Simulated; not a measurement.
# CaSe: what the settings do to the optical spectrum, part 2 of 2

How far do the settings move the optical read-outs of CaSe? The cell comes from an older database entry, whose edges can differ from later determinations, mostly by under a per cent.

DFT, PBEsol, plane-wave PAW, default files, scalar-relativistic, independent-particle optical response without local fields.

So far. Step 5 (Scissors of 1.2 eV): ε∞ goes from 6.32 to 5.37, the least direct gap goes from 2.88 to 4.08 eV, the onset goes from 2.88 to 4.08 eV and the main peak goes from 5.59 to 6.79 eV, at about the same cost.

The database entry behind the starting cell differs from later determinations by our own check (0.1 to 0.3 % short, probably kX units), so it need not match the best structure at ambient conditions.

## (6) Scissors of 1.6 eV (continued)

The runs together. Im ε against photon energy; read off at these points:

```csv
photon energy (eV),base run,scissors of 1.6 eV
2.500,0,0
2.750,0.0304,0
3.000,2.16,0
3.250,4.08,0
3.500,5.79,0
3.750,7.62,0
4.000,7.56,0
4.250,7.59,4.0e-4
4.500,8.08,0.941
4.750,8.18,3.38
5.000,8.26,5.08
5.250,8.44,7.16
5.500,9.32,7.61
5.600,9.78,7.56
5.750,8.03,7.48
6.000,8.50,7.96
6.050,8.58,8.03
6.250,8.04,8.16
6.500,7.52,8.23
6.750,6.92,8.34
7.000,7.54,8.76
7.150,7.80,9.68
7.200,7.60,9.78
7.250,7.12,9.40
7.500,5.68,7.87
7.750,4.24,8.38
8.000,3.13,7.62
8.250,3.33,7.09
8.500,3.42,7.44
8.750,2.32,7.80
9.000,1.36,5.97
9.250,1.27,4.92
9.500,1.55,3.38
9.750,1.57,3.32
10.000,1.66,3.29
10.250,1.93,2.80
10.500,2.11,1.76
10.750,1.98,1.15
11.000,2.05,1.52
11.250,2.28,1.56
11.450,2.50,1.58
11.500,2.43,1.59
11.750,1.54,1.92
12.000,0.960,1.85
12.250,0.798,2.12
12.500,0.770,1.95
12.750,0.746,2.22
13.000,0.700,2.47
13.250,0.691,1.90
13.500,0.666,1.04
13.750,0.668,0.860
14.000,0.769,0.791
```

ε∞ goes from 6.32 to 5.13, the least direct gap goes from 2.88 to 4.48 eV, the onset goes from 2.88 to 4.48 eV and the main peak goes from 5.59 to 7.19 eV, at about the same cost.

## (7) Scissors of 2 eV

The input, input.yaml:

```yaml
crystal:
  lattice:
    - [0.0, 2.956, 2.956]
    - [2.956, 0.0, 2.956]
    - [2.956, 2.956, 0.0]
  atoms:
    - { symbol: Se, position: [0.5, 0.5, 0.5] }
    - { symbol: Ca, position: [0.0, 0.0, 0.0] }
kpoints:
  mp_grid: { grid: [7, 7, 7] }
scf:
  occupations: { method: fixed }
hamiltonian:
  xc: pbesol
  pseudopotentials: { kind: paw }
output:
  optics:
    e_range: [0, 14]
    de: 0.05
    sigma: 0.1
    scissors: 2.0
    nscf_kmesh: { grid: [8, 8, 8] }
    bands: { spectra_wanted_up_to: 14 }
```

Started as:

```console
dft run input.yaml --threads 4 --pin off --max-ram 8192MiB --backend cpu --events-out ev --progress --plain --runs-dir out
```

Numbers of over 12 decimals in the logs are rounded to 6 here.

Output:

```text
[...]
Crystal: 2 atoms, lattice volume = 51.659 Å³
Basis set: ecut = 420 eV, 965 PW (Γ)
Bands: 17, of which v1, the nominal top of the filled ones, is band 13 counted from 1 (12 counted from 0)
[...]
k-points: 20 of 343
[...]
SCF 1 converged in 9 iterations: F = -7222.035768 eV  dr2 = 4.07e-13
[...]
SCF converged after 9 iterations
Free energy (F): -7222.035768 eV
[...]
Fermi energy:    6.988446 eV
[...]
(head of the table of spectra)
# eps_inf(xx yy zz) = 4.917762 4.917762 4.917762
# eps_inf_bands = all
# eps_inf_summed_bands(xx yy zz) = 4.881014 4.881014 4.881014
# eps_inf_completed(xx yy zz) = 4.917762 4.917762 4.917762
# k_sum = mesh_cells
# eps2_relative_error = 0.0014
# eps_inf_relative_error = 0.0039
# f_sum_n_eff(xx yy zz) = 12.819290 12.819290 12.819290 of n_electrons = 26.000000
# f_sum_n_eff_momentum_only(xx yy zz) = 12.041781 12.041781 12.041781
# n_bands = 28
# n_bands_set_by = photon_energy
# valid_up_to_ev = 17.155206
# evaluated_top_ev = 68.150000
# all_electron_strengths = true
# band_completion = completed
# lanczos_steps = 7
# wanted_up_to_ev = 14.000000
# change_inside_cells = 0.0001 (estimated)
```

Wall time 4.5 s (4 threads of AMD EPYC 7B13 (Zen 3), shared host); peak memory 0.68 GiB.

Read-outs, printed or worked out from the files:

```
electronic dielectric constant ε∞, mean over x, y and z (by symmetry where fewer were run) : 4.918
absorption onset, first axis (α over 10⁴ cm⁻¹, or the direct gap if that lies higher)      : 4.882 eV
main peak of Im epsilon, first axis                                                        : 7.585 eV
least direct gap on the mesh                                                               : 4.882 eV
bands summed                                                                               : 28
spectra valid up to                                                                        : 17.16 eV
electrons in the f-sum                                                                     : 12.82
```

The runs together. The Im ε by photon energy; read off at these points:

```csv
photon energy (eV),base run,scissors of 2 eV
2.500,0,0
2.750,0.0304,0
3.000,2.16,0
3.250,4.08,0
3.500,5.79,0
3.750,7.62,0
4.000,7.56,0
4.250,7.59,0
4.500,8.08,0
4.750,8.18,0.0304
5.000,8.26,2.16
5.250,8.44,4.08
5.500,9.32,5.79
5.600,9.78,6.72
5.750,8.03,7.62
6.000,8.50,7.56
6.050,8.58,7.52
6.250,8.04,7.59
6.500,7.52,8.08
6.750,6.92,8.18
7.000,7.54,8.26
7.150,7.80,8.34
7.250,7.12,8.44
7.500,5.68,9.32
7.600,5.26,9.78
7.750,4.24,8.03
8.000,3.13,8.50
8.250,3.33,8.04
8.500,3.42,7.52
8.750,2.32,6.92
9.000,1.36,7.54
9.250,1.27,7.12
9.500,1.55,5.68
9.750,1.57,4.24
10.000,1.66,3.13
10.250,1.93,3.33
10.500,2.11,3.42
10.750,1.98,2.32
11.000,2.05,1.36
11.250,2.28,1.27
11.450,2.50,1.55
11.500,2.43,1.55
11.750,1.54,1.57
12.000,0.960,1.66
12.250,0.798,1.93
12.500,0.770,2.11
12.750,0.746,1.98
13.000,0.700,2.05
13.250,0.691,2.28
13.500,0.666,2.43
13.750,0.668,1.54
14.000,0.769,0.960
```

ε∞ goes from 6.32 to 4.92, the least direct gap goes from 2.88 to 4.88 eV, the onset goes from 2.88 to 4.88 eV and the main peak goes from 5.59 to 7.59 eV, at about the same cost.

## (8) Runs side by side

Times are for 4 threads of AMD EPYC 7B13 (Zen 3), shared host. The series side by side:

```csv
no.,run,"absorption onset, first axis (α over 10⁴ cm⁻¹, or the direct gap if that lies higher) (eV)","electronic dielectric constant ε∞, mean over x, y and z (by symmetry where fewer were run)","main peak of Im epsilon, first axis (eV)",time,memory (GiB)
1,spectrum,2.882,6.319,5.585,4.8 s,0.69
2,scissors of 0.4 eV,3.282,5.954,5.985,4.7 s,0.70
3,scissors of 0.8 eV,3.682,5.641,6.385,4.8 s,0.70
4,scissors of 1.2 eV,4.082,5.369,6.785,4.7 s,0.68
5,scissors of 1.6 eV,4.482,5.130,7.185,4.7 s,0.69
6,scissors of 2 eV,4.882,4.918,7.585,4.5 s,0.68
```

## (9) What came out

```
electronic dielectric constant ε∞, mean over x, y and z (by symmetry where fewer were run) (independent particles)                                  : 6.32
absorption onset, first axis (α over 10⁴ cm⁻¹, or the direct gap if that lies higher)                                                               : 2.88 eV
main peak of Im epsilon, first axis                                                                                                                 : 5.59 eV
photocurrent from vertical transitions in a film 500 nm thick on a perfect mirror (two passes), AM1.5G, no front reflection, all carriers collected : 2.54 mA/cm²
```

**Reading.** ε∞ moves most in “scissors of 2 eV” (-22 %), “scissors of 1.6 eV” (-19 %) and “scissors of 1.2 eV” (-15 %). Lines 0.1 eV wide carry a tail of absorption under the direct gap, past the threshold already at 2.82 eV. Across the runs of step 8 the absorption onset, first axis (α over 10⁴ cm⁻¹, or the direct gap if that lies higher) runs from 2.88 eV (spectrum) to 4.88 eV (scissors of 2 eV). Excitons and phonon-assisted transitions are missing, and so are local fields; PBEsol gaps are as a rule too small, which pulls the onset down and ε∞ up. In the base run ε includes the program's bounded estimate of what the bands above those summed add.

[Logs are printed without paths, hosts, clocks, repeated set-up lines and the standing remarks that a program may print on its own settings, such as how far it seeks lower states.]

[Hosts, paths, dates, database ids (printed as entryN), source tags and the programs' standing remarks are cut or masked in the printed files.]
